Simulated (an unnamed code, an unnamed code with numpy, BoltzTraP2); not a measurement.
# CsH: band edges, effective masses and transport, part 2 of 2

Aim: where do the bands of CsH have their extrema, how heavy are electrons and holes, and what Seebeck coefficient follows?

unnamed code; DFT PBEsol, scalar-relativistic, plane waves, PAW.

So far, gap on the ground-state mesh (eV): step 2 (a first look on a coarse mesh) 2.15; step 5 (k-mesh 8×8×8, smearing width 0.01 eV, other band count) 2.15.

The database entry behind the starting cell differs from later determinations by our own check (0.1 to 0.3 % short, probably kX units), so it need not match the best structure at ambient conditions.

### 6. Transport from the interpolated bands

The bands are interpolated by star functions and summed on a fine mesh. With rigid bands and one relaxation time τ, the Seebeck coefficient is free of τ and the conductivities scale with it.

This step: DFT PBEsol, scalar-relativistic, plane waves, PAW (unnamed code with numpy post-processing).

Numbers from this step:

```
hole density-of-states mass at 300 K     : 1.87 m_e, all valleys
electron density-of-states mass at 300 K : 1.16 m_e, all valleys; rough where light
gap used                                 : 2.146 eV
```

Rigid bands, constant relaxation time; rows that the mesh does not resolve are left out; x, y and z agree. Transport, by row, the first 40 of 48 rows:

```tsv
T (K)	doping (cm^-3, + holes)	mu - E_VBM (eV)	S x (uV/K)	sigma/tau x (1/(Ω m s))	kappa_e/tau x (W/(m K s))	S² sigma/tau x (W/(m K² s))	R_H, B along z (cm³/C)	Lorenz number (1e-8 V²/K²)	conductivity mass (m_e)	minority/majority carriers	mean S with tau ~ 1/DOS (uV/K)
300	-1.00e21	2.436	-36.2	5.28e19	3.76e14	6.91e10	-0.00617	2.37	0.534	7.80e-43	-18.8
300	-3.00e20	2.278	-77.1	1.71e19	1.14e14	1.02e11	-0.0206	2.22	0.494	1.20e-39	-50.2
300	-1.00e20	2.203	-138.9	5.86e18	3.61e13	1.13e11	-0.0618	2.05	0.481	6.30e-38	-101.3
300	-3.00e19	2.154	-226.9	1.79e18	1.03e13	9.19e10	-0.206	1.93	0.473	1.40e-36	-182.6
300	-1.00e19	2.119	-316.5	5.99e17	3.38e12	6.00e10	-0.618	1.88	0.471	1.60e-35	-269.5
300	-3.00e18	2.086	-418.4	1.80e17	1.01e12	3.15e10	-2.06	1.87	0.47	1.90e-34	-370.3
300	-1.00e18	2.058	-512.5	6.00e16	3.35e11	1.58e10	-6.18	1.86	0.469	1.80e-33	-464.1
300	-1.00e17	1.998	-710.7	6.00e15	3.35e10	3.03e9	-61.8	1.86	0.469	1.80e-31	-662.2
300	1.00e17	0.1671	770.8	3.77e15	2.06e10	2.24e9	59.4	1.82	0.747	1.80e-31	718.4
300	1.00e18	0.1075	572.5	3.77e16	2.06e11	1.24e10	5.94	1.82	0.748	1.80e-33	520.2
300	3.00e18	0.0788	478.1	1.13e17	6.19e11	2.58e10	1.98	1.83	0.748	1.90e-34	425.9
300	1.00e19	0.0467	375.3	3.76e17	2.07e12	5.29e10	0.594	1.84	0.749	1.70e-35	323.6
300	3.00e19	0.0157	283.2	1.12e18	6.26e12	9.00e10	0.198	1.86	0.754	1.70e-36	232.7
300	1.00e20	-0.0245	188.1	3.67e18	2.13e13	1.30e11	0.0594	1.94	0.768	1.10e-37	141
300	3.00e20	-0.0763	114.4	1.05e19	6.56e13	1.37e11	0.0197	2.08	0.806	4.80e-39	72.9
300	1.00e21	-0.1716	59.3	3.07e19	2.11e14	1.08e11	0.00582	2.29	0.917	3.60e-41	24.9
600	-1.00e21	2.427	-71.4	5.20e19	6.97e14	2.65e11	-0.00618	2.24	0.542	8.20e-22	-40.4
600	-3.00e20	2.261	-136.9	1.67e19	2.03e14	3.13e11	-0.0206	2.03	0.506	6.80e-20	-97.2
600	-1.00e20	2.169	-216.5	5.70e18	6.54e13	2.67e11	-0.0619	1.91	0.494	1.20e-18	-170.9
600	-3.00e19	2.094	-314.3	1.73e18	1.93e13	1.70e11	-0.206	1.86	0.49	1.70e-17	-265.6
600	-1.00e19	2.033	-407.1	5.77e17	6.39e12	9.56e10	-0.619	1.84	0.488	1.70e-16	-357.5
600	-3.00e18	1.97	-510.2	1.73e17	1.91e12	4.51e10	-2.06	1.84	0.488	1.90e-15	-460.2
600	-1.00e18	1.913	-604.7	5.78e16	6.37e11	2.11e10	-6.19	1.84	0.488	1.70e-14	-554.6
600	-1.00e17	1.793	-803	5.78e15	6.37e10	3.73e9	-61.9	1.84	0.488	1.70e-12	-752.9
600	1.00e17	0.3928	866.7	3.37e15	3.66e10	2.53e9	59.6	1.81	0.836	1.70e-12	806.5
600	1.00e18	0.2736	668.4	3.37e16	3.66e11	1.51e10	5.96	1.81	0.836	1.70e-14	608.1
600	3.00e18	0.2167	573.8	1.01e17	1.10e12	3.33e10	1.99	1.81	0.836	1.90e-15	513.6
600	1.00e19	0.1538	470.4	3.37e17	3.67e12	7.45e10	0.596	1.81	0.837	1.70e-16	410.3
600	3.00e19	0.0954	376.8	1.01e18	1.10e13	1.43e11	0.199	1.82	0.84	1.80e-17	316.8
600	1.00e20	0.0274	276.5	3.31e18	3.68e13	2.53e11	0.0595	1.85	0.851	1.50e-18	217.2
600	3.00e20	-0.0448	191	9.58e18	1.11e14	3.50e11	0.0198	1.92	0.882	1.20e-19	132.9
600	1.00e21	-0.1527	113.6	2.87e19	3.59e14	3.71e11	0.0058	2.08	0.981	4.50e-21	56.7
900	-1.00e21	2.412	-102.9	5.08e19	9.66e14	5.38e11	-0.00618	2.11	0.554	1.30e-14	-62.6
900	-3.00e20	2.231	-181	1.62e19	2.83e14	5.32e11	-0.0207	1.94	0.521	4.40e-13	-134.5
900	-1.00e20	2.118	-266.8	5.52e18	9.25e13	3.93e11	-0.062	1.86	0.511	5.60e-12	-217
900	-3.00e19	2.014	-367.2	1.67e18	2.75e13	2.25e11	-0.207	1.83	0.507	7.10e-11	-315.8
900	-1.00e19	1.926	-460.8	5.57e17	9.14e12	1.18e11	-0.62	1.82	0.506	6.70e-10	-409
900	-3.00e18	1.832	-564.2	1.67e17	2.74e12	5.32e10	-2.07	1.82	0.506	7.50e-9	-512.3
900	-1.00e18	1.746	-658.8	5.57e16	9.13e11	2.42e10	-6.2	1.82	0.506	6.80e-8	-606.8
900	-1.00e17	1.567	-857.2	5.57e15	9.14e10	4.10e9	-62	1.82	0.506	6.80e-6	-805.1
```

Mean of the diagonal. The Seebeck coefficient by p-type doping:

```tsv
p-type doping (cm^-3)	300 K (μV/K)	600 K (μV/K)	900 K (μV/K)
1.0e17	771	867	927
1.0e18	572	668	728
3.0e18	478	574	634
1.0e19	375	470	530
3.0e19	283	377	436
1.0e20	188	276	334
3.0e20	114	191	245
1.0e21	59.3	114	158
```

The density of states has structure finer than the step of the table below, so its rows give means over 0.2 eV, whole bins alone (the curve runs from -1.5 to 3.64 eV). Peaks (eV: height): -0.72: 2.79, 3.34: 3.28.

Table of density of states by energy, zero at the valence-band maximum; means over each step:

```tsv
energy (eV)	density of states (states/eV/cell)
-1.4	0.207
-1.2	0.432
-1.0	1.45
-0.8	2.30
-0.6	2.67
-0.4	1.97
-0.2	0.726
0.0	0.126
0.2	0
0.4	0
0.6	0
0.8	0
1.0	0
1.2	0
1.4	0
1.6	0
1.8	0
2.0	0
2.2	0.117
2.4	0.326
2.6	0.508
2.8	0.706
3.0	1.03
3.2	2.01
3.4	2.47
```

Settings: bands on 18×18×18 points, 1247 star functions (5 a point), sums on 108×108×108; no shift of the gap.

The thermal density-of-states mass of electrons, 1.2 mₑ, agrees with 1.1 mₑ from the curvature and the valley count.

### 7. The same bands in BoltzTraP2

A public code on the same bands checks the own sums.

This step: DFT PBEsol, scalar-relativistic, plane waves, PAW; rigid bands, constant relaxation time (BoltzTraP2 26.3.1).

Started as:

```
> btp2 -vv -n 2 interpolate -m 5 -e -0.11 -E 0.11 boltztrap.boltztrap
> btp2 -vv -n 2 integrate interpolation.bt2 250:800:250
```

Numbers of over 12 decimals in the logs are rounded to 6 here.

The log of the run:

```text
[... loader messages cut ...]
INFO    │ successfully loaded a VASP calculation
INFO    │ Fermi energy: 0.158234
INFO    │ Number of independent second-order linear response tensors: 1
INFO    │ Nvalence (before BANDANA) = 10.0
INFO    │ BANDANA output
INFO    │ 4 0.053493 0.118796 True
INFO    │ 5 0.197672 0.307652 True
INFO    │ 6 0.256508 0.320538 True
INFO    │ Nvalence (after BANDANA chops off low and high lying bands) = 2.0
INFO    │ there are 195 irreducible k points in the input
INFO    │ 975 irreducible k points have been requested
INFO    │ 48 unique rotations
INFO    │ 46800 total k points in the sphere
INFO    │ 1174 irreducible k points have been generated
INFO    │ the interpolation took 0.324 s
INFO    │ about to save the results to <dir>
INFO    │ saving the results took 0.0609 s
INFO    │ successfully loaded a BT2 calculation
INFO    │ Fermi energy: 0.158234
INFO    │ sucessfully loaded interpolation.bt2
INFO    │ rebuilding the bands took 0.386 s
INFO    │ computing the DOS took 0.19 s
INFO    │ smoothing the DOS took 0.000533 s
INFO    │ Temperatures: [250. 500. 750.]
INFO    │ Fermi level from DFT: 0.158234
INFO    │ Refined Fermi level: 0.158239
INFO    │ Intrinsic chemical potential for each T: [0.15823905 0.15823905 0.15823905]
INFO    │ Chemical potentials: [0.07542999 0.07582526 0.07622053 0.0766158  0.07701107 0.07740634
INFO    │  ...
INFO    │ computing the FD moments took 0.177 s
INFO    │ trace output file: interpolation.trace
INFO    │ conductivity/seebeck output file: interpolation.condtens
INFO    │ Hall coefficient output file: interpolation.halltens
INFO    │ JSON output file: interpolation.btj
```

Run time: 4.6 s. Hardware: 2 threads of Intel Xeon Platinum 8375C at 2.90GHz (Ice Lake), shared host; peak memory 0.39 GiB.

Resolved: 1.6 or more steps of the interpolation mesh to the thermal or Fermi wavevector, and some 400 points in the thermal shell; interpolated between the rows of .condtens and .halltens to the stated doping; x, y and z agree. Transport, by row:

```tsv
T (K)	doping (cm^-3, + holes)	mu - E_VBM (eV)	S x (uV/K)	sigma/tau x (1/(Ω m s))	kappa_e/tau x (W/(m K s))	R_H xyz, B along z (cm³/C)	resolved by the mesh
250	-1.00e21	2.437	-33.7	5.31e19	3.12e14	-0.00613	yes
250	-3.00e20	2.279	-65.6	1.67e19	9.75e13	-0.0212	no
250	-1.00e20	2.205	-117.9	6.07e18	3.01e13	-0.06	no
250	-3.00e19	2.161	-207.3	1.87e18	8.54e12	-0.198	no
250	-1.00e19	2.131	-296.7	6.27e17	2.80e12	-0.594	no
250	-1.00e18	2.079	-492.4	6.28e16	2.77e11	-5.96	no
250	1.00e18	0.0833	547.1	3.89e16	1.77e11	5.87	yes
250	1.00e19	0.0323	350.7	3.87e17	1.78e12	0.589	yes
250	3.00e19	0.0057	259.9	1.15e18	5.37e12	0.197	yes
250	1.00e20	-0.0301	167.3	3.74e18	1.83e13	0.0592	no
250	3.00e20	-0.0792	97.2	1.06e19	5.70e13	0.0198	no
250	1.00e21	-0.1732	50.3	3.13e19	1.80e14	0.00575	yes
500	-1.00e21	2.431	-60.6	5.22e19	5.96e14	-0.00618	yes
500	-3.00e20	2.267	-118.4	1.67e19	1.76e14	-0.0208	yes
500	-1.00e20	2.182	-192.6	5.78e18	5.60e13	-0.0616	yes
500	-3.00e19	2.116	-289	1.77e18	1.63e13	-0.204	yes
500	-1.00e19	2.065	-381.6	5.93e17	5.36e12	-0.609	yes
500	-1.00e18	1.964	-579.1	5.94e16	5.32e11	-6.09	yes
500	1.00e18	0.215	642.3	3.52e16	3.18e11	5.94	yes
500	1.00e19	0.1149	444.5	3.51e17	3.19e12	0.594	yes
500	3.00e19	0.0657	351.2	1.05e18	9.60e12	0.198	yes
500	1.00e20	0.0073	251.9	3.44e18	3.22e13	0.0594	yes
500	3.00e20	-0.0576	168.9	9.92e18	9.73e13	0.0197	yes
500	1.00e21	-0.1603	96.4	2.96e19	3.15e14	0.00578	yes
750	-1.00e21	2.421	-88.1	5.14e19	8.36e14	-0.00618	yes
750	-3.00e20	2.247	-160.1	1.64e19	2.45e14	-0.0208	yes
750	-1.00e20	2.145	-242.6	5.60e18	7.98e13	-0.062	yes
750	-3.00e19	2.056	-341.8	1.70e18	2.36e13	-0.206	yes
750	-1.00e19	1.981	-435.2	5.69e17	7.82e12	-0.617	yes
750	-1.00e18	1.831	-632.9	5.70e16	7.78e11	-6.17	yes
750	1.00e18	0.3673	701.1	3.18e16	4.25e11	5.96	yes
750	1.00e19	0.2178	503	3.17e17	4.26e12	0.596	yes
750	3.00e19	0.1455	409.1	9.48e17	1.28e13	0.198	yes
750	1.00e20	0.0629	308	3.12e18	4.25e13	0.0595	yes
750	3.00e20	-0.0209	220.2	9.08e18	1.27e14	0.0197	yes
750	1.00e21	-0.1375	136.9	2.75e19	4.06e14	0.00578	yes
```

### 8. Summary of results

| Quantity | Value |
| --- | --- |
| gap | 2.146 eV, direct |
| valence-band maximum | L |
| conduction-band minimum | L |
| electron masses (mₑ) | 0.367, 0.507, 0.507 |
| electron valleys | 4 |
| hole masses (mₑ) | 0.468, 0.869, 0.869 |
| hole valleys | 4 |
| Seebeck coefficient at 300 K, n-type 1e19 cm⁻³ (x, y, z) | -316, -316, -316 µV/K |
| Seebeck coefficient at 300 K, p-type 1e19 cm⁻³ (x, y, z) | 375, 375, 375 µV/K |

In words: CsH has a direct gap of 2.15 eV at this level, from L to L, with conductivity masses of 0.45 mₑ (from the curvature) for electrons and 0.68 mₑ for holes. At 1e20 cm⁻³ and 300 K the power factor over τ is larger for holes, by a factor of 1.2; equal relaxation times are assumed, which favours heavy bands. Between 1e17 and 1e18 cm⁻³ the Seebeck coefficient of holes falls by 198 µV/K, the (k/e) ln 10 = 198 µV/K a decade of a non-degenerate gas. Semilocal functionals usually give gaps that are too small, and light masses that are too light along with them. Spin–orbit coupling is left out, which can shift and split bands of the heavier elements.

[Launcher and loader lines and one remark on files are left out of these logs.]

[Logs are printed without paths, hosts, clocks, repeated set-up lines and the standing remarks that a program may print on its own settings, such as how far it seeks lower states.]

[Hosts, paths, dates, database ids (printed as entryN), source tags and the programs' standing remarks are cut or masked in the printed files.]
